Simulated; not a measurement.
# SnO2 (P4_2/mnm):V_O, thermodynamic levels from a 72-atom cell, part 2 of 2

Wanted: the transition levels of a vacancy in SnO2 (P4_2/mnm), from a cell of 72 host atoms with 1 O taken out.

Place-levels on r2SCAN runs: charge-transition levels and formation energies with image-charge correction and potential alignment at the atomic sites; PAW set soft_1.

So far. Step 3 (Levels against the band edges, r2SCAN): Under r2SCAN the gap is 1.80 eV, (+2/+1) 1.43, (+1/0) 1.55, (0/−1) 1.82 (outside the gap) (with band filling) eV.

**4. Effect of the sampling**

The relaxations' own energies give the levels at their sampling, for comparison.

levels.relax_mesh.yaml

```yaml
host:
  run: host.relax.run
states: [qm1_M1.relax.run, q0.relax.run, qp1_M1.relax.run, qp2.relax.run]
chemical_potentials:
  O:
    energy: -565.989614
    dataset: <sha256 of the dataset>
```

Run with:

```bash
$ dft place-levels levels.relax_mesh.yaml -- --threads 4 --pin off --max-ram 15073MiB
```

Numbers of over 12 decimals in the logs are rounded to 6 here.

What it wrote:

```text
(+2/+1) 1.437 eV above the valence edge, 0.358 eV under the conduction edge
(+1/0) 1.554 eV above the valence edge, 0.241 eV under the conduction edge
[...]
formation energy of charge +2: +1.580 eV with the Fermi level at the valence edge
formation energy of charge +1: +3.017 eV with the Fermi level at the valence edge
formation energy of charge 0: +4.571 eV with the Fermi level at the valence edge
formation energy of charge -1: +6.396 eV with the Fermi level at the valence edge
  edges by r2scan, gap 1.795 eV; the host is sampled to repeats of 13.46 Å
[... the lines on each state left out ...]
```

It took 0.12 s on 4 threads of Arm Neoverse V2, shared host.

Levels between neighbouring charges, in eV above the valence top:

|  | gap (eV) | (+2/+1) | (+1/0) | (0/−1) |
| --- | --- | --- | --- | --- |
| one point at (¼, ¼, ¼) | 1.80 | 1.44 | 1.55 | 1.82 |
| a 2×2×2 shifted mesh | 1.80 | 1.43 | 1.55 | 1.82 |

Going from one point at (¼, ¼, ¼) to a 2×2×2 shifted mesh moves the levels that carry no band-filling term by up to 0.00 eV and formation energies against the elements by up to 0.02 eV; band-filling terms, which differ between samplings, are in these energies.

**5. Placing the levels, PBEsol**

PBEsol on the same structure is run to see how far the result rests on the functional, though not on the errors that semilocal functionals share; the sampling changes too, to one point at (¼, ¼, ¼), so differences hold both changes.

qm1_M1.pbesol/input.yaml

```yaml
crystal:
  checkpoint: "../qm1_M1.relax.run"
  host: checkpoint
total_charge: -1
basis:
  ecutwfc: 420
  xc_grid: 2
hamiltonian:
  xc: pbesol
  pseudopotentials: { kind: paw, paw: { folder: soft_1 }, xc_functional: pbe }
kpoints:
  mp_grid: { grid: [1, 1, 1], shift: [0.25, 0.25, 0.25] }
magnetization:
  spin_polarized: true
  initial_magnetization: 1
  spin_locking: { lock_magnetization: hard }
scf:
  occupations: { method: fermi_dirac, width: 0.01 }
  max_iter: 60
output:
  forces: true
  eigenvalues: true
  charged_corrections:
    epsilon: [4.6, 4.6, 4.91]
    static_epsilon: [13.48, 13.48, 10.42]
    defect_position: [0.402971, 0.597029, 0.5]
checkpoint:
  write: "../qm1_M1.pbesol.run"
  compress: false
  write_wavefunctions: false
  write_every: 100000
```

Wall time 53 s (4 threads); peak memory 3.2 GiB.

levels.pbesol.yaml

```yaml
host:
  run: host.pbesol.run
states: [qm1_M1.pbesol.run, q0.pbesol.run, qp1_M1.pbesol.run, qp2.pbesol.run]
geometry_from:
  qm1_M1.pbesol.run: qm1_M1.relax.run
  q0.pbesol.run: q0.relax.run
  qp1_M1.pbesol.run: qp1_M1.relax.run
  qp2.pbesol.run: qp2.relax.run
  host.pbesol.run: host.relax.run
chemical_potentials:
  O:
    energy: -558.291301
    dataset: <sha256 of the dataset>
```

Run with:

```bash
$ dft place-levels levels.pbesol.yaml -- --threads 4 --pin off --max-ram 15073MiB
```

What it wrote:

```text
(+2/+1) 1.103 eV above the valence edge, in the conduction band; not on the lower envelope
(+1/0) 1.146 eV above the valence edge, in the conduction band; not on the lower envelope
[...]
(+2/-1) 1.095 eV above the valence edge (+1.576 eV without the band-filling correction), in the conduction band: charges between them are lowest nowhere
formation energy of charge +2: +1.785 eV with the Fermi level at the valence edge
formation energy of charge +1: +2.888 eV with the Fermi level at the valence edge
formation energy of charge 0: +4.034 eV with the Fermi level at the valence edge
formation energy of charge -1: +5.070 eV with the Fermi level at the valence edge
  edges by pbesol, gap 1.009 eV; the host is sampled to repeats of 13.46 Å
[... the lines on each state left out ...]
```

Run time: 0.22 s. Hardware: 4 threads.

Under PBEsol the gap is 1.01 eV, (+2/+1) 1.10 (outside the gap), (+1/0) 1.15 (outside the gap), (0/−1) 1.04 (outside the gap) (with band filling) eV.

**6. Cost and result**

Levels between neighbouring charges, in eV above each run's own valence top:

|  | gap (eV) | (+2/+1) | (+1/0) | (0/−1) | CPU time a state at this stage (restarts are quicker than cold starts) |
| --- | --- | --- | --- | --- | --- |
| r2SCAN, 2×2×2 shifted mesh | 1.80 | 1.43 | 1.55 | 1.82 | 16 min |
| PBEsol on r2SCAN structures, (¼, ¼, ¼) | 1.01 | 1.10 | 1.15 | 1.04 | 2.4 min |

**7. What came out**

```
gap of the host                                                          : 1.80 eV (r2SCAN)
level (plus 2/plus 1)                                                    : 1.43 eV above the valence top
level (plus 1/0)                                                         : 1.55 eV above the valence top
level (0/minus 1)                                                        : 1.82 eV above the valence top, past the conduction bottom (3.12 eV above the valence top without the band-filling term)
lowest of the charges placed, just above the valence top (0.02 eV)       : +2
lowest of the charges placed, just below the conduction bottom (0.02 eV) : 0
lowest formation energy at mid-gap of the charges run, O-rich            : 3.37 eV
lowest formation energy at mid-gap of the charges run, Sn-rich           : 0.57 eV
```

What this shows: Of the charges placed (−1, 0, +1 and +2), the lowest changes at 1.43 eV (+2/+1) and 1.55 eV (+1/0) above the valence top, in a gap of 1.80 eV. Charges above +2 were not placed, so these runs say nothing of levels that involve them. States placed: +2 at 0 μB; +1 at 1 μB; 0 at 0 μB; −1 at 1 μB. Other spin states or structures, where not listed, weren't placed. The program finds carriers beyond a band edge of the host and adds a band-filling term at charge −1 (-1.30 eV); steps to such a charge show no bound level, and a defect level inside a band would be read the same way. Going from one point at (¼, ¼, ¼) to a 2×2×2 shifted mesh moves the levels that carry no band-filling term by up to 0.00 eV and formation energies against the elements by up to 0.02 eV; band-filling terms, which differ between samplings, are in these energies. Keep in mind: r2SCAN makes the gap too small and tends to spread out bound carriers; where a gas molecule sets a chemical potential or the host's formation energy, its binding is uncorrected; spin–orbit coupling, which can matter with heavy atoms, is left out; force components of up to 0.13 eV/Å remain in a run at the final settings.

Computed beside measured:

| quantity | measured | PBEsol | r2SCAN |
| --- | --- | --- | --- |
| band gap (least gap of the host) (eV) | 3.6 | 1.01 (-2.59 eV) | 1.80 (-1.80 eV) |

Measured values from pmc:6679235 (2019).

Verdict: For the band gap, of the levels listed nearest comes r2SCAN (-1.80 eV) and farthest PBEsol (-2.59 eV). Local and semilocal functionals usually give gaps below the measured ones. Spin-orbit coupling, left out here, can change the gap with such heavy elements. Zero-point and thermal motion shift the measured gap.

[Logs are printed without paths, hosts, clocks, repeated set-up lines and the standing remarks that a program may print on its own settings, such as how far it seeks lower states.]

[Hosts, paths, dates, database ids (printed as entryN), source tags and the programs' standing remarks are cut or masked in the printed files.]

[Where a table of states has a column of steps, it counts the stored structures, which are thinned; the runs took as many ionic steps or more.]

[A defect's name tells the site on which it was built; relaxed atoms can leave that site.]

[For some hosts the program warned that the k-mesh of the response run may be too coarse for force constants and the static dielectric constant; such warnings are not shown here.]
